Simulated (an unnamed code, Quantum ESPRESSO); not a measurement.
# Bilayer T-MoS2: surface electronic structure, part 2 of 3

Aim: the bands that angle-resolved photoemission would see on bilayer T-MoS2, and the vacuum level.

The unnamed code and Quantum ESPRESSO 7.5; DFT, LDA, plane-wave PAW, default files, scalar-relativistic (the session's first sound run).

So far, work function, upper face (eV): step 3 (relaxing the atoms) 5.33.

## Step 4: Bands by layer

This is the main run. States are solved along the surface zone's path and weighed by where they lie along the normal, since photoemission sees the top layers.

The input, input.yaml:

```yaml
crystal:
  lattice:
    - [3.0511119444, 0.0, 0.0]
    - [-1.5255559722, 2.6423404537, 0.0]
    - [0.0, 0.0, 24.172495]
  atoms:
    - { symbol: S, position: [0.0, 0.0, 0.6839636102] }
    - { symbol: Mo, position: [0.3333333333, 0.6666666667, 0.617571702] }
    - { symbol: S, position: [0.6666666667, 0.3333333333, 0.550661656] }
    - { symbol: S, position: [0.3333333333, 0.6666666667, 0.449338344] }
    - { symbol: Mo, position: [0.6666666667, 0.3333333333, 0.382428298] }
    - { symbol: S, position: [0.0, 0.0, 0.3160363898] }
kpoints:
  mp_grid: { grid: [12, 12, 1] }
scf:
  occupations: { method: fermi_dirac, width: 0.02 }
  n_extra_bands: 8
hamiltonian:
  xc: lda
  pseudopotentials: { kind: paw }
output:
  forces: true
  write_potential: true
  volumetric_format: []
  efg: { contact_densities: true }
  dos:
    projected: true
    de: 0.05
    e_range: [-30, 12]
    method: { smearing: { sigma: 0.12, scheme: gaussian } }
  eigenstates:
    kpoints:
      - [0.33333333, 0.33333333, 0.0]
      - [0.31666667, 0.31666667, 0.0]
      - [0.3, 0.3, 0.0]
      - [0.28333333, 0.28333333, 0.0]
      - [0.26666667, 0.26666667, 0.0]
      - [0.25, 0.25, 0.0]
      # [... 40 more points ...]
      - [0.36666667, 0.26666667, 0.0]
      - [0.35, 0.3, 0.0]
    e_range: [-8.0, 6.0]
    unfold:
      supercell_matrix: [[1, 0, 0], [0, 1, 0], [0, 0, 1]]
      layers:
        axis: 3
        edges: [0.150559, 0.415883, 0.415983, 0.584016, 0.584116, 0.84944]
```

On the command line:

```bash
> dft run input.yaml --threads 8 --pin off --max-ram 14336MiB --backend cpu --events-out ev --progress --plain --runs-dir out
```

Run time: 6.5 s. Hardware: 8 threads of Arm Neoverse N1, shared host; peak memory 0.75 GiB; 44 s of CPU time.

This step gave:

| Item | Value |
| --- | --- |
| free energy | -13167.9722 eV |
| energy at zero smearing | -13167.9698 eV |
| smearing term TS | 0.004735 eV |
| share of occupied states in no projected shell | 0.0115 of the occupied states in the window |
| DOS at the Fermi level | 1.895 states/eV/cell |

A(k,E), total over k along the path and E. Zero: Fermi level.

Ten even steps from '_' (0.14 eV⁻¹) to '@' (5.31 eV⁻¹), each cell a mean:
```
----::......::==####**--::--++++======--::....::::::::::----
__::--++==------::::..______..::--::..______..::::------..__
__::====++++--..________________________..--++++++++==--..__
====::....::--::..______________....::==**##++====++++======
--::..______..--====::......::==++****++==..______..::======
**++==::::::::--++**%%##++####**==----::______________..--++
--==++++==--::--::..::++%%**--::....__________________..----
....::--==++--::::::--++##++--::..________________..::--::..
________..::--------++@@##%%**----::........::::::----..____
____________..--==**%%==--==########**++====------::..______
__________::--====**==::..::==++++****++====--::....________
______..::--::::++==::::::::::========----==++++++==::..____
::::--::::::==****==--::....--====::::==========++++--::::::
++========**++==++++++##%%##++++##**======--::::..--======++
++++**++**==--==::..--==++++--::..==::--==++============++++
====++##++==++--::::::::..::::::::--==::::----::::==++**====
::==++----====--::::..______..::::::==--::::----------====::
==++==--==**++==--..__________..--======::::----::::----++==
@@**++++++--::....::..........::....::==--::--==========**@@
========--::::::..__..........__..::::::==--..........--====
__....__________..::....__....::..______..--::....::----..__
______________________........____________..--==----..______
```
Columns: k along the path (Å⁻¹) from 0 to 3.25; rows upwards: E (eV) from -7.7 to 3.24.

A(k,E), top over k along the path and E. Zero: Fermi level.

Ten even steps from '0' (0.04 eV⁻¹) to '9' (1.92 eV⁻¹), each cell a mean:
```
433111246763235544442222223344
124553332210001233200112234321
125566310000000000001466665311
552223431000000012257865666555
421000234421012456665210113544
665322235675456544320000000146
445653222124642211100000000134
112355422224753210000000002321
000012343359896332111111222100
000000135684348877654322210000
000001344652224556654322100000
000122225422332433433455532100
122222465432123442233334453221
433445545568886575444321124444
666664342235553213234444433456
445765432232123223422332245654
234223432210001222433333333432
343336654100000135442232222243
864553112221112221233223333458
233321111011221011123311001232
000000000111011110001211112210
000000000001111000000023321000
```
Columns: k along the path (Å⁻¹) from 0 to 3.25; rows upwards: E (eV) from -7.7 to 3.24.

A(k,E), middle over k along the path and E. Zero: Fermi level.

Values in eV⁻¹, 12 rows by 16 columns, each cell a mean:
```
0.31 0.31 0.30 0.42 0.80 0.72 0.38 0.56 0.70 0.55 0.32 0.21 0.26 0.37 0.37 0.34
0.19 0.32 0.40 0.40 0.18 0.13 0.10 0.12 0.18 0.18 0.19 0.33 0.34 0.39 0.36 0.18
0.39 0.18 0.14 0.28 0.65 0.77 0.44 0.63 0.83 0.68 0.50 0.17 0.06 0.10 0.29 0.42
0.50 0.62 0.58 0.48 0.49 0.80 1.72 1.19 0.46 0.27 0.11 0.07 0.06 0.07 0.19 0.45
0.10 0.18 0.33 0.42 0.46 0.72 0.78 0.87 0.58 0.29 0.23 0.38 0.45 0.47 0.38 0.12
0.07 0.09 0.25 0.63 0.80 0.87 0.30 0.56 0.92 0.98 0.92 0.78 0.66 0.37 0.12 0.07
0.34 0.51 0.57 0.65 0.93 0.44 0.26 0.31 0.71 0.74 0.78 0.70 0.94 0.91 0.57 0.36
0.86 0.78 0.99 0.87 0.73 0.59 0.77 0.68 0.65 0.76 0.77 0.84 0.58 0.68 0.78 0.86
0.65 0.85 0.82 0.85 0.42 0.37 0.30 0.35 0.36 0.64 0.47 0.49 0.49 0.64 0.85 0.66
1.19 1.08 0.85 0.52 0.28 0.14 0.06 0.08 0.23 0.42 0.67 0.48 0.57 0.63 0.93 1.20
1.34 1.02 0.79 0.52 0.35 0.17 0.16 0.16 0.24 0.43 0.74 0.69 0.53 0.53 0.70 1.30
0.17 0.20 0.11 0.08 0.17 0.32 0.32 0.32 0.26 0.11 0.14 0.56 0.68 0.73 0.59 0.18
```
Columns: k along the path (Å⁻¹) from 0 to 3.25; rows upwards: E (eV) from -7.7 to 3.24.

Peaks of A(k,E) at the labelled points: for each region the eleven nearest the zero at most, each over 6 % of that point's highest, and the highest may be left out; weight and spread sum the levels within three half widths or 0.3 eV, so near peaks share levels. Peaks of the spectral function, the first 40 of 68 rows:

```csv
point,weight on,E (eV),A (1/eV),weight near the peak,rms spread of levels (eV)
K,total,-5.98,6.674,6,0.191
K,total,-4.64,3.714,2,0
K,total,-3.92,3.864,4,0.286
K,total,-3.36,3.686,4,0.286
K,total,-0.06,2.214,3,0.245
K,total,0.44,3.96,4,0.314
K,total,1.38,3.597,3,0.272
K,top,-5.96,2.168,1.69,0.142
K,top,-4.64,1.258,0.668,0
K,top,-3.92,1.76,1.419,0.263
K,top,-3.36,0.912,1.419,0.263
K,top,-0.06,0.806,1.207,0.234
K,top,0.44,1.67,1.587,0.298
K,top,1.38,1.558,1.257,0.265
K,middle,-6.02,2.373,2.616,0.237
K,middle,-4.64,1.196,0.663,0
K,middle,-3.34,1.872,1.16,0.073
K,middle,-0.08,0.603,0.586,0.259
K,middle,0.44,0.618,0.825,0.364
K,middle,0.78,0.57,0.755,0.389
K,middle,1.36,0.48,0.485,0.288
Γ,total,-7.4,1.686,1,0
Γ,total,-6.34,1.719,1,0
Γ,total,-3.64,6.729,5,0.176
Γ,total,-2.44,2.017,1,0
Γ,total,-1.56,2.217,1,0
Γ,total,-0.74,6.935,5,0.226
Γ,total,0.2,5.721,5,0.194
Γ,top,-7.4,0.543,0.317,0
Γ,top,-6.34,0.726,0.428,0
Γ,top,-3.64,2.705,1.936,0.162
Γ,top,-2.44,0.809,0.404,0
Γ,top,-1.56,0.904,0.413,0
Γ,top,-0.74,2.953,1.979,0.178
Γ,top,0.2,1.534,1.266,0.188
Γ,middle,-7.4,0.6,0.366,0
Γ,middle,-6.34,0.266,0.143,0
Γ,middle,-4.04,0.844,1.125,0.208
Γ,middle,-3.64,1.315,1.125,0.208
Γ,middle,-2.44,0.397,0.191,0
```

The DOS has structure finer than the step of the table below, so its rows give means over 1 eV, whole bins alone (the curve runs from -17.4 to 3.02 eV). Peaks (eV: height): total -13.4: 6.24, -5.8: 6.13, -4.4: 6.42, -3.6: 6.66; S 3p -5.8: 4.22, -4.4: 3.82, -3.6: 3.42, -2.8: 4.08; Mo 4d -3.5: 2.77, 0.7: 2.66, 1.4: 3.00, 2.0: 3.34; S 3s -14.3: 1.79, -13.4: 4.66, -12.7: 3.58; Mo 5p* -4.4: 0.153, -2.8: 0.165, 2.0: 0.205, 2.7: 0.411.

* holds the states left over by the projection beside any projected weight of its own. DOS against E, zero at the Fermi level; means over each step; values in states/eV/cell:

```csv
E (eV),total,S 3p,Mo 4d,S 3s,Mo 5p*,Mo 5s
-16,0.0530,7.3e-4,4.7e-4,0.0298,1.2e-4,0.0218
-15,0.708,0.0278,0.0122,0.426,0.00443,0.236
-14,2.59,0.124,0.245,1.94,0.0290,0.245
-13,4.33,0.140,0.587,3.43,0.0424,0.124
-12,0.329,0.00838,0.0156,0.297,0.00459,0.00244
-11,0,0,0,0,0,0
-10,0,0,0,0,0,0
-9,0,0,0,0,0,0
-8,0.0852,0.0537,0.0240,7.0e-4,6.8e-4,0.00606
-7,2.17,1.39,0.599,0.0481,0.0227,0.107
-6,4.34,2.86,1.21,0.100,0.0817,0.0805
-5,3.88,2.25,1.32,0.170,0.0792,0.0701
-4,5.48,2.99,2.06,0.262,0.105,0.0581
-3,4.88,3.09,1.41,0.214,0.126,0.0362
-2,3.12,1.92,1.03,0.0816,0.0729,0.0111
-1,3.30,1.61,1.59,0.0297,0.0696,0.00972
0,2.13,1.00,1.04,0.0279,0.0440,0.0153
1,3.67,1.36,2.18,0.0298,0.0685,0.0367
2,3.52,0.753,2.55,0.0310,0.129,0.0581
```

This run's widths, added to any smearing of the DOS itself: Gaussian 0.45 eV, Lorentzian 0.1 eV plus 0.05 an eV of depth. Table of intensity by binding energy, zero at the Fermi level; values in % of the maximum within 13 eV:

```csv
binding energy (eV),21.2 eV,150 eV,1486.7 eV,8047.8 eV
-1,1.51,1.56,1.48,0.506
0,18.8,14.2,15.9,3.72
1,71.7,60.1,60.1,13.4
2,52.5,58.4,46.3,12.4
3,76.6,92.8,71.1,22.3
4,92.7,95.1,85.2,26.1
5,68.0,75.3,62.7,19.7
6,63.4,77.2,56.7,16.6
7,31.6,37.6,29.3,9.75
8,5.53,7.13,6.09,2.70
9,1.76,3.14,3.32,2.26
10,0.974,3.05,3.90,3.35
11,0.638,4.99,7.22,6.95
12,-,18.5,28.3,28.7
13,-,65.4,102,102
14,-,46.0,71.2,73.2
15,-,16.0,25.1,27.8
16,-,4.89,7.64,8.32
17,-,2.08,3.15,3.26
```

Maxima picked by a test of local sharpness, so broad peaks and shoulders can be missing; peaks within 0.45 eV of a curve's cut are left out. Valence peaks, by row:

```csv
photon energy (eV),binding energy (eV),height (% of the maximum within 13 eV),main shell,its share (%)
21.2,5.7,69.27,Mo 4d,60.52
21.2,3.65,100,Mo 4d,70.5
21.2,1.15,73.62,Mo 4d,74.78
150,13.25,68.95,S 3s,87.43
150,5.75,82.82,S 3p,79.07
150,3.6,100,S 3p,69.94
150,2.85,93.81,S 3p,78.72
150,1.2,63.79,S 3p,69.44
1487,13.25,107.8,S 3s,86.4
1487,5.65,61.68,Mo 4d,55.55
1487,3.65,91.33,Mo 4d,62.64
1487,1.15,61.53,Mo 4d,72.6
8048,13.3,107.2,S 3s,94.61
8048,3.65,27.36,Mo 4d,40.11
8048,1.1,13.65,Mo 4d,63.05
```

The planar mean, electrostatic potential oscillates, so the rows of the table below give means over windows of 1.87 Å about each position, cut where the curve ends. Its maxima inside the range that stand out by 2 % of the span (Å: eV): 8.4: -6.84, 10.1: -6.65, 12.1: 3.02, 14.0: -6.65, 15.8: -6.84. Its minima: 7.8: -9.56, 9.3: -21.1, 10.7: -9.53, 13.4: -9.53, 14.9: -21.1, 16.4: -9.56.

From the Fermi level. The planar mean, electrostatic potential by z; means over each step:

```csv
z (Å),"planar mean, electrostatic potential (eV)"
0.94,5.33
2.81,5.33
4.68,5.31
6.54,1.06
8.42,-12.0
10.29,-10.6
12.16,-1.28
14.03,-11.5
15.90,-11.1
17.77,2.06
19.64,5.32
21.50,5.33
23.38,5.33
```

Shapes are the site's partial DOS without matrix elements, which overweights lines from ligand s bands. The intensity by emission energy less the core level's binding energy, zero at the Fermi level; read off at these points; values in % of the unpolarised maximum:

```csv
emission energy less the core level's binding energy (eV),S K-beta,"S K-beta, E along x","S K-beta, E along y","S K-beta, E along z","S L2,3",Mo L-beta2
-17.0,0.718,0.722,0.722,0.710,2.65,3.12
-16.0,1.08,1.11,1.11,1.04,6.68,4.74
-15.0,2.10,2.22,2.22,1.87,22.8,8.24
-14.0,3.96,4.21,4.21,3.47,66.2,14.8
-13.0,4.31,4.15,4.15,4.64,95.6,17.5
-12.0,2.67,2.53,2.53,2.94,26.5,12.2
-11.0,2.47,2.45,2.45,2.50,5.98,9.09
-10.0,3.34,3.38,3.38,3.26,2.73,9.56
-9.0,5.67,5.85,5.85,5.31,1.64,13.2
-8.0,14.4,15.4,15.4,12.3,1.29,23.1
-7.0,47.2,49.4,49.4,42.7,2.60,43.6
-6.0,83.1,88.3,88.3,72.8,4.45,67.2
-5.0,85.3,79.7,79.7,96.6,6.96,85.6
-4.0,96.8,93.7,93.7,103,9.76,99.4
-3.7,98.9,95.7,95.7,105,9.98,99.8
-3.0,99.9,84.0,84.0,132,8.71,91.8
-2.8,98.5,80.7,80.7,134,8.33,88.6
-2.0,72.4,64.4,64.4,88.4,3.44,79.6
-1.0,55.3,57.1,57.1,51.6,1.53,72.7
0.0,19.5,18.7,18.7,19.6,0.564,43.6
1.0,5.41,5.16,5.16,5.70,0.204,19.6
```

Sums over each group's atoms; left-over states aren't shared out by site. Site centres, by row:

```csv
group,element,shell,occupied states,centre of occupied part (eV),centre up to the window's top (eV)
layer 1,S,3s,1.754,-12.19,-11.84
layer 1,S,3p,4.202,-4.023,-3.006
layer 2,Mo,5s,0.5055,-10.84,-9.462
layer 2,Mo,4d,5.255,-4.358,-2.08
layer 3,S,3s,1.762,-12.18,-11.85
layer 3,S,3p,4.188,-4.228,-3.217
other layers,S,3s,3.517,-12.19,-11.84
other layers,S,3p,8.39,-4.125,-3.111
other layers,Mo,5s,0.5055,-10.84,-9.462
other layers,Mo,4d,5.255,-4.358,-2.08
```

Table of broadened DOS, unweighted empty DOS by E, zero at the Fermi level; read off at these points:

```csv
E (eV),"broadened DOS, unweighted empty DOS (states/eV/cell)"
-0.93,2.2e-5
-0.82,1.5e-4
-0.72,8.4e-4
-0.62,0.00393
-0.53,0.0151
-0.42,0.0484
-0.33,0.130
-0.23,0.296
-0.12,0.581
-0.03,0.999
0.07,1.53
0.17,2.13
0.28,2.72
0.38,3.26
0.47,3.68
0.57,3.95
0.68,4.07
0.78,4.01
0.88,3.82
0.97,3.56
1.07,3.33
1.18,3.23
1.27,3.25
1.38,3.35
1.48,3.47
1.57,3.56
1.68,3.66
1.77,3.77
1.88,3.89
1.98,3.93
2.08,3.85
2.17,3.62
2.27,3.36
2.38,3.20
```

The spectra weight each projected shell by its atomic cross section (Dirac–Hartree–Slater) and angular factor, for unpolarised light with the analyser at 90° from the beam. Broadening, on top of any smearing of the DOS itself: a Gaussian of 0.45 eV and a Lorentzian of 0.1 eV plus 0.05 times the binding energy (full widths), Fermi edge at 300 K. Each atom is damped by exp[−depth/(λ cos θ)], θ = 30° from the normal, λ from the universal curve. Curves are cut 10 eV under the photon energy, above any shell that the free atom's threshold puts out of reach, or at the lower edge of the window: 11.2 eV at 21.2 eV, 17.4 eV at 150 eV, 17.4 eV at 1486.7 eV and 17.4 eV at 8047.8 eV. A star in tables and legends marks shells that hold the states left over by the projection (1.1 % of the filled ones), a stand-in for orbitals that the files don't project on. Dipole terms alone, which is rough above 3 keV; no background, satellites or final-state effects.

How the area divides among the shells (%):

```csv
shell,21.2 eV,150 eV,1486.7 eV,8047.8 eV
S 3s,0.0,24.3,37.3,72.8
S 3p,33.5,57.7,19.8,7.2
Mo 5s,0.0,0.4,1.2,5.3
Mo 4d,66.4,17.6,41.5,14.2
```

Regions along c: top from 14.1 to 20.5 Å, middle from 10.1 to 14.1 Å.

States with weight above 0.08 nearest the zero at K of the zone, within the window kept, -7.6 to 3.3 eV (levels that the program groups as degenerate share a row):

```csv
E (eV),"weight, total","weight, top","weight, middle"
-5.71,1.00,0.16,0.68
-4.64,2.00,0.67,0.66
-3.92,1.00,0.49,0.01
-3.92,1.00,0.49,0.01
-3.34,2.00,0.43,1.14
-0.08,1.00,0.34,0.32
0.44,2.00,0.86,0.27
0.80,1.00,0.38,0.24
1.38,2.00,0.88,0.24
3.15,1.00,0.39,0.21
```

States with weight above 0.08 nearest the zero at Γ of the zone, within the window kept, -7.6 to 3.3 eV (levels that the program groups as degenerate share a row):

```csv
E (eV),"weight, total","weight, top","weight, middle"
-4.07,1.00,0.31,0.38
-3.65,2.00,0.81,0.39
-3.62,2.00,0.82,0.36
-2.45,1.00,0.40,0.19
-1.57,1.00,0.41,0.17
-0.76,2.00,0.87,0.27
-0.73,2.00,0.89,0.22
-0.18,1.00,0.22,0.55
0.15,2.00,0.52,0.97
0.35,2.00,0.53,0.94
```

States with weight above 0.08 nearest the zero at M of the zone, within the window kept, -7.6 to 3.3 eV (levels that the program groups as degenerate share a row):

```csv
E (eV),"weight, total","weight, top","weight, middle"
-2.85,1.00,0.35,0.29
-2.82,1.00,0.21,0.57
-2.51,1.00,0.47,0.07
-2.24,1.00,0.34,0.31
-1.53,1.00,0.27,0.46
-1.13,1.00,0.27,0.46
1.72,1.00,0.49,0.02
1.72,1.00,0.49,0.02
2.00,1.00,0.40,0.21
2.29,1.00,0.42,0.16
```

The largest force component on a free atom is 0.126 eV/Å. The relaxation held a dispersion term that this run leaves out, so the two needn't agree; the term doesn't enter the levels. At the Fermi level the DOS is 1.90 states/eV a cell, and on the broadened curves Mo 4d holds 59 % of the total there.

## Step 5: The same cell in Quantum ESPRESSO

This step: DFT, LDA, plane waves, ultrasoft GBRV pseudopotentials, scalar-relativistic (Quantum ESPRESSO 7.5).

The main run's cell is run in Quantum ESPRESSO, with other potentials, to see which digits hang on the program.

The input, scf.in:

```
&control
  calculation = 'scf'
  prefix = 'pes'
  outdir = './tmp'
  pseudo_dir = './pp'
  tprnfor = .true.
/
&system
  ibrav = 0
  nat = 6
  ntyp = 2
  ecutwfc = 40.0
  ecutrho = 200.0
  occupations = 'smearing'
  nbnd = 34
  smearing = 'fd'
  degauss = 0.00147
/
&electrons
  conv_thr = 6e-09
  mixing_beta = 0.3
  electron_maxstep = 120
  mixing_mode = 'local-TF'
/
ATOMIC_SPECIES
S 32.0600 s_lda_v1.4.uspp.F.UPF
Mo 95.9500 mo_lda_v1.uspp.F.UPF
CELL_PARAMETERS angstrom
 3.051111944 -0.000000000 -0.000000000
 -1.525555972 2.642340454 0.000000000
 -0.000000000 0.000000000 24.172495000
ATOMIC_POSITIONS crystal
S -0.000000000 -0.000000000 0.683963610
Mo 0.333333333 0.666666667 0.617571702
S 0.666666667 0.333333333 0.550661656
S 0.333333333 0.666666667 0.449338344
Mo 0.666666667 0.333333333 0.382428298
S 0.000000000 0.000000000 0.316036390
K_POINTS automatic
12 12 1 0 0 0
```

On the command line:

```bash
> OMP_NUM_THREADS=1 mpirun -n 8 pw.x -nk 8 -in scf.in > scf.out
```

This step gave:

```
free energy  : -5111.1404 eV
Fermi energy : 3.594 eV
```

(Part 2 of 3 ends here.)

[Logs are printed without paths, hosts, clocks, repeated set-up lines and the standing remarks that a program may print on its own settings, such as how far it seeks lower states.]

[Hosts, paths, dates, database ids (printed as entryN), source tags and the programs' standing remarks are cut or masked in the printed files.]

[Maps of the electrostatic potential energy from the unnamed code leave out the sawtooth potential of an applied field or a dipole correction, so their vacuum need not be flat; work functions include it.]
